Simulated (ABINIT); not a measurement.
## AlN (F-43m): G0W0 in ABINIT against the exchange cutoff

Aim: move the exchange cutoff of a G0W0 run on AlN (F-43m) over a wide range.

Main program and level: ABINIT 10.8.3; PBE and many-body steps on it, plane waves.

## 1. Starting point

It takes space group F-43m (No. 216, cubic). The conventional cell has a = 4.368 Å, b = 4.368 Å, c = 4.368 Å, α = 90.00°, β = 90.00°, γ = 90.00°. Nearest to Al lie 4 N at 1.89 Å. N has 4 Al at 1.89 Å nearest. Farther neighbours and most contacts between anions are not listed.

The cell and positions are those that the Materials Project relaxed with its own functionals (PBE, PBE+U or r2SCAN), kept fixed. This is not the form that AlN usually takes at ambient conditions.

## 2. Screening, 6×6×6 mesh, 99 bands, screening to 261.2 eV

This step: ABINIT 10.8.3; RPA screening on PBE, plane waves, norm-conserving pseudopotentials.

The RPA dielectric matrix is built and inverted for each q.

The input, run.abi:

```
acell 3*1.0 Angstrom
rprim 
  -0.000000000000 2.183993559600 2.183993559600
  2.183993559600 -0.000000000000 2.183993559600
  2.183993559600 2.183993559600 -0.000000000000
ntypat 2
znucl 13 7
natom 2
typat 1 2
xred 
  0.000000000000 0.000000000000 0.000000000000
  0.750000000000 0.750000000000 0.750000000000
pp_dirpath "pseudos"
pseudos "Al.upf, N.upf"
ecut 36
ngkpt 6 6 6
nshiftk 1
shiftk 0 0 0
kptopt 1
chksymbreak 0
istwfk *1
occopt 1
irdwfk 1
optdriver 3
nband 99
ecuteps 9.6
inclvkb 2
awtr 1
symchi 1
indata_prefix "in"
outdata_prefix "out"
tmpdata_prefix "tmp"
```

Command:

```console
> OMP_NUM_THREADS=1 mpirun -n 8 abinit run.abi > log
```

The log of the run:

```text
.Version 10.8.3 of ABINIT. v10.8.2 released Aug 2026.

 Symmetries : space group F-4 3 m (#216); Bravais cF (face-center cubic)
[... echo of the input left out ...]
== DATASET  1 ==================================================================
-   mpi_nproc: 8, omp_nthreads: 1 (-1 if OMP is not activated)

--- !DatasetInfo
iteration_state: {dtset: 1, }
dimensions: {natom: 2, nkpt: 16, mband: 99, nsppol: 1, nspinor: 1, nspden: 1, mpw: 1464, }
cutoff_energies: {ecut:  36.0, pawecutdg:  -1.0, }
electrons: {nelect:   8.00000000E+00, charge:   0.00000000E+00, occopt:   1.00000000E+00, tsmear:   1.00000000E-02, }

 SCREENING: Calculation of the susceptibility and dielectric matrices

 Based on a program developped by R.W. Godby, V. Olevano, G. Onida, and L. Reining.
 Incorporated in ABINIT by V. Olevano, G.-M. Rignanese, and M. Torrent.
.Using double precision arithmetic ; gwpc =  8

[... cell and pseudopotentials left out ...]
--------------------------------------------------------------------------------

 ==== K-mesh for the wavefunctions ====
 Number of points in the irreducible wedge :    16
[... list of points left out ...]
 Together with 24 symmetry operations and time-reversal symmetry
 yields   216 points in the full Brillouin Zone.

 ==== Q-mesh for the screening function ====
 Number of points in the irreducible wedge :    16
[... list of points left out ...]
 Together with 24 symmetry operations and time-reversal symmetry
 yields   216 points in the full Brillouin Zone.

 setmesh: FFT mesh size selected  =    24x   24x   24
          total number of points  =        13824

 vcoul_init : cutoff-mode = AUXILIARY_FUNCTION
 q-points for optical limit:   1
     1)      0.000010    0.000020    0.000030

- screening: taking advantage of time-reversal symmetry
- Maximum band index for partially occupied states nbvw = 4
- Remaining bands to be divided among processors   nbcw = 95
- Number of bands treated by each node ~11

 Number of electrons calculated from density =    8.0000; Expected =    8.0000
 average of density, n =  0.056900
 r_s =    1.6129
 omega_plasma =   23.0097 [eV]

 calculating chi0 at frequencies [eV] :
  1    0.000000E+00    0.000000E+00
  2    0.000000E+00    2.300966E+01

--------------------------------------------------------------------------------
  q-point number  1        q = ( 0.000000, 0.000000, 0.000000) [r.l.u.]
--------------------------------------------------------------------------------
[... chi0 elements left out ...]
 For q-point:  0.000010 0.000020 0.000030
  dielectric constant =   4.3477
  dielectric constant without local fields =   4.7911

  Average fulfillment of the sum rule on Im[epsilon] for q-point    1 :     88.59  [%]
[... wings left out ...]
  q-point number  2        q = ( 0.166667, 0.000000, 0.000000) [r.l.u.]
--------------------------------------------------------------------------------
[... chi0 elements left out ...]
  Average fulfillment of the sum rule on Im[epsilon] for q-point    2 :     95.60  [%]

 [... 14 further q-points ...]
```

It took 11 s on 8 MPI ranks of AMD EPYC 9R45, shared host; peak memory 1.2 GiB; 86 s of CPU time.

Numbers from this step:

| Property | Result |
| --- | --- |
| ε∞ with local fields, on this mesh, along the program's q direction | 4.348 |
| the same without local fields | 4.791 |
| plasma frequency | 23.01 eV |
| plane waves in the screening matrix | 181 |

Local fields lower ε∞ by 9 %.

## 3. 3.6 Ha

This step: G0W0 on PBE, plane waves, norm-conserving pseudopotentials.

Edit run.abi of step 2 so:

```diff
@@ -23,8 +23,17 @@
 irdwfk 1
-optdriver 3
+optdriver 4
 nband 99
+gwcalctyp 0
+ecutsigx 3.6
+symsigma 1
+nkptgw 2
+kptgw 
+  0.0000000000 0.0000000000 0.0000000000
+  0.5000000000 0.5000000000 0.0000000000
+bdgw 
+  2 8
+  3 6
 ecuteps 9.6
-inclvkb 2
-awtr 1
-symchi 1
+irdscr 1
+ppmodel 1
 indata_prefix "in"
```

The log of the run:

```text
.Version 10.8.3 of ABINIT. v10.8.2 released Aug 2026.

 Symmetries : space group F-4 3 m (#216); Bravais cF (face-center cubic)
[... echo of the input left out ...]
== DATASET  1 ==================================================================
-   mpi_nproc: 8, omp_nthreads: 1 (-1 if OMP is not activated)

--- !DatasetInfo
iteration_state: {dtset: 1, }
dimensions: {natom: 2, nkpt: 16, mband: 99, nsppol: 1, nspinor: 1, nspden: 1, mpw: 1464, }
cutoff_energies: {ecut:  36.0, pawecutdg:  -1.0, }
electrons: {nelect:   8.00000000E+00, charge:   0.00000000E+00, occopt:   1.00000000E+00, tsmear:   1.00000000E-02, }

 SIGMA: Calculation of the GW corrections

 Based on a program developped by R.W. Godby, V. Olevano, G. Onida, and L. Reining.
 Incorporated in ABINIT by V. Olevano, G.-M. Rignanese, and M. Torrent.
.Using double precision arithmetic ; gwpc =  8

[... cell and pseudopotentials left out ...]
--------------------------------------------------------------------------------

 ==== K-mesh for the wavefunctions ====
 Number of points in the irreducible wedge :    16
[... list of points left out ...]
 Together with 24 symmetry operations and time-reversal symmetry
 yields   216 points in the full Brillouin Zone.

 ==== Q-mesh for screening function ====
 Number of points in the irreducible wedge :    16
[... list of points left out ...]
 Together with 24 symmetry operations and time-reversal symmetry
 yields   216 points in the full Brillouin Zone.

 vcoul_init : cutoff-mode = AUXILIARY_FUNCTION
 q-points for optical limit:   1
     1)      0.000010    0.000020    0.000030
 setmesh: FFT mesh size selected  =    24x   24x   24
          total number of points  =        13824

 Number of electrons calculated from density =    8.0000; Expected =    8.0000
 average of density, n =  0.056900
 r_s =    1.6129
 omega_plasma =   23.0097 [eV]

 === KS Band Gaps ===
  >>>> For spin  1
   Minimum direct gap =   4.1921 [eV], located at k-point      :   0.0000  0.0000  0.0000
   Fundamental gap    =   3.3248 [eV], Top of valence bands at :   0.0000  0.0000  0.0000
                                       Bottom of conduction at :   0.5000  0.5000  0.0000
 SIGMA fundamental parameters:
 PLASMON POLE MODEL  1
 number of plane-waves for SigmaX                   59
 number of plane-waves for SigmaC and W             59
 number of plane-waves for wavefunctions          1459
 number of bands                                    99
 number of independent spin polarizations            1
 number of spinorial components                      1
 number of k-points in IBZ                          16
 number of q-points in IBZ                          16
 number of symmetry operations                      24
 number of k-points in BZ                          216
 number of q-points in BZ                          216
 number of frequencies for dSigma/dE                 9
 frequency step for dSigma/dE [eV]                0.25
 number of omega for Sigma on real axis              0
 max omega for Sigma on real axis  [eV]           0.00
 zcut for avoiding poles [eV]                     0.10

 EPSILON^-1 parameters (SCR file):
 dimension of the eps^-1 matrix on file            181
 dimension of the eps^-1 matrix used                59
 number of plane-waves for wavefunctions          1459
 number of bands                                    99
 number of q-points in IBZ                          16
 number of frequencies                               2
 number of real frequencies                          1
 number of imag frequencies                          1

 matrix elements of self-energy operator (all in [eV])

 Perturbative Calculation

--- !SelfEnergy_ee
iteration_state: {dtset: 1, }
kpoint     : [   0.000,    0.000,    0.000, ]
spin       : 1
KS_gap     :    4.192
QP_gap     :    5.182
Delta_QP_KS:    0.990
data: !SigmaeeData |
     Band     E0 <VxcDFT>   SigX SigC(E0)      Z dSigC/dE  Sig(E)    E-E0       E
        2   5.159 -16.959 -20.065   3.099   0.790  -0.266 -16.965  -0.005   5.153
        3   5.159 -16.959 -20.065   3.099   0.790  -0.266 -16.965  -0.005   5.153
        4   5.159 -16.959 -20.065   3.099   0.790  -0.266 -16.965  -0.005   5.153
        5   9.351 -12.531  -7.569  -3.760   0.819  -0.220 -11.546   0.985  10.336
        6  17.748  -9.892  -4.052  -5.055   0.815  -0.226  -9.252   0.640  18.388
        7  17.748  -9.892  -4.052  -5.055   0.815  -0.226  -9.252   0.640  18.388
        8  17.748  -9.892  -4.052  -5.055   0.815  -0.226  -9.252   0.640  18.388

--- !SelfEnergy_ee
iteration_state: {dtset: 1, }
kpoint     : [   0.500,    0.500,    0.000, ]
spin       : 1
KS_gap     :    5.100
QP_gap     :    6.028
Delta_QP_KS:    0.927
data: !SigmaeeData |
     Band     E0 <VxcDFT>   SigX SigC(E0)      Z dSigC/dE  Sig(E)    E-E0       E
        3   3.383 -15.432 -19.457   3.370   0.785  -0.274 -15.947  -0.515   2.868
        4   3.383 -15.432 -19.457   3.370   0.785  -0.274 -15.947  -0.515   2.868
        5   8.483  -9.206  -4.941  -3.772   0.836  -0.196  -8.793   0.412   8.896
        6  13.810  -9.461  -4.352  -4.371   0.838  -0.193  -8.843   0.618  14.428

== END DATASET(S) ==============================================================
================================================================================

 -outvars: echo values of variables after computation  --------
           etotal      0.0000000000E+00
            nband          99
             nkpt          16
          spgroup         216
 [... the other variables as echoed above ...]

 Calculation completed.
```

It took 2.3 s on 8 MPI ranks; peak memory 0.14 GiB.

Numbers from this step:

```
G0W0 gap on the points computed              : 3.743 eV
starting gap on the mesh                     : 3.325 eV
k of the valence top                         : 0, 0, 0
k of the conduction bottom                   : 0.5, 0.5, 0
Z at the valence top                         : 0.79
Z at the conduction bottom                   : 0.836
least direct G0W0 gap on the computed points : 5.183 eV
```

## 4. 7.2 Ha

Edit run.abi of step 3 so:

```diff
@@ -26,3 +26,3 @@
 gwcalctyp 0
-ecutsigx 3.6
+ecutsigx 7.2
 symsigma 1
```

The log of the run:

```text
.Version 10.8.3 of ABINIT. v10.8.2 released Aug 2026.

 Symmetries : space group F-4 3 m (#216); Bravais cF (face-center cubic)
[... echo of the input left out ...]
== DATASET  1 ==================================================================
-   mpi_nproc: 8, omp_nthreads: 1 (-1 if OMP is not activated)

--- !DatasetInfo
iteration_state: {dtset: 1, }
dimensions: {natom: 2, nkpt: 16, mband: 99, nsppol: 1, nspinor: 1, nspden: 1, mpw: 1464, }
cutoff_energies: {ecut:  36.0, pawecutdg:  -1.0, }
electrons: {nelect:   8.00000000E+00, charge:   0.00000000E+00, occopt:   1.00000000E+00, tsmear:   1.00000000E-02, }

 SIGMA: Calculation of the GW corrections

 Based on a program developped by R.W. Godby, V. Olevano, G. Onida, and L. Reining.
 Incorporated in ABINIT by V. Olevano, G.-M. Rignanese, and M. Torrent.
.Using double precision arithmetic ; gwpc =  8

[... cell and pseudopotentials left out ...]
--------------------------------------------------------------------------------

 ==== K-mesh for the wavefunctions ====
 Number of points in the irreducible wedge :    16
[... list of points left out ...]
 Together with 24 symmetry operations and time-reversal symmetry
 yields   216 points in the full Brillouin Zone.

 ==== Q-mesh for screening function ====
 Number of points in the irreducible wedge :    16
[... list of points left out ...]
 Together with 24 symmetry operations and time-reversal symmetry
 yields   216 points in the full Brillouin Zone.

 vcoul_init : cutoff-mode = AUXILIARY_FUNCTION
 q-points for optical limit:   1
     1)      0.000010    0.000020    0.000030
 setmesh: FFT mesh size selected  =    24x   24x   24
          total number of points  =        13824

 Number of electrons calculated from density =    8.0000; Expected =    8.0000
[...]
number of omega for Sigma on real axis              0
 max omega for Sigma on real axis  [eV]           0.00
 zcut for avoiding poles [eV]                     0.10

 EPSILON^-1 parameters (SCR file):
 dimension of the eps^-1 matrix on file            181
 dimension of the eps^-1 matrix used               137
 number of plane-waves for wavefunctions          1459
 number of bands                                    99
 number of q-points in IBZ                          16
 number of frequencies                               2
 number of real frequencies                          1
 number of imag frequencies                          1

 matrix elements of self-energy operator (all in [eV])

 Perturbative Calculation

--- !SelfEnergy_ee
iteration_state: {dtset: 1, }
kpoint     : [   0.000,    0.000,    0.000, ]
spin       : 1
KS_gap     :    4.192
QP_gap     :    5.409
Delta_QP_KS:    1.217
data: !SigmaeeData |
     Band     E0 <VxcDFT>   SigX SigC(E0)      Z dSigC/dE  Sig(E)    E-E0       E
        2   5.159 -16.959 -20.670   2.979   0.786  -0.272 -17.534  -0.575   4.584
        3   5.159 -16.959 -20.670   2.979   0.786  -0.272 -17.534  -0.575   4.584
        4   5.159 -16.959 -20.670   2.979   0.786  -0.272 -17.534  -0.575   4.584
[...]
--- !SelfEnergy_ee
iteration_state: {dtset: 1, }
kpoint     : [   0.500,    0.500,    0.000, ]
spin       : 1
KS_gap     :    5.100
QP_gap     :    6.402
Delta_QP_KS:    1.302
data: !SigmaeeData |
     Band     E0 <VxcDFT>   SigX SigC(E0)      Z dSigC/dE  Sig(E)    E-E0       E
[...]
5   8.483  -9.206  -5.001  -3.769   0.836  -0.197  -8.841   0.364   8.848
        6  13.810  -9.461  -4.378  -4.374   0.838  -0.193  -8.867   0.593  14.403

== END DATASET(S) ==============================================================
================================================================================

 -outvars: echo values of variables after computation  --------
           etotal      0.0000000000E+00
            nband          99
             nkpt          16
          spgroup         216
 [... the other variables as echoed above ...]

 Calculation completed.
```

The job ended after 3.5 s (8 MPI ranks; peak memory 1.1 GiB).

Numbers from this step:

- G0W0 gap on the points computed: 4.264 eV
- starting gap on the mesh: 3.325 eV
- k of the valence top: 0, 0, 0
- k of the conduction bottom: 0.5, 0.5, 0
- Z at the valence top: 0.786
- Z at the conduction bottom: 0.836
- least direct G0W0 gap on the computed points: 5.409 eV

(Part 1 of 2 ends here.)

[Paths, hosts, dates, memory and timing lines, banners, echoed tables and standing remarks are left out of the program output.]

[Logs are printed without paths, hosts, clocks, repeated set-up lines and the standing remarks that a program may print on its own settings, such as how far it seeks lower states.]

[Runs of the session that timed out or met a known fault of the program may be left out.]

[Hosts, paths, dates, database ids (printed as entryN), source tags and the programs' standing remarks are cut or masked in the printed files.]

[G0W0 gaps are taken among the corrected bands and points alone; a level outside them can change the order at an edge.]

[Where the unnamed code stands beside ABINIT at settings called matched, ABINIT's density can come from a denser mesh and the files from another edition; pairs whose starting gaps differed by over 0.03 eV were left out, so agreement reads better than it is.]
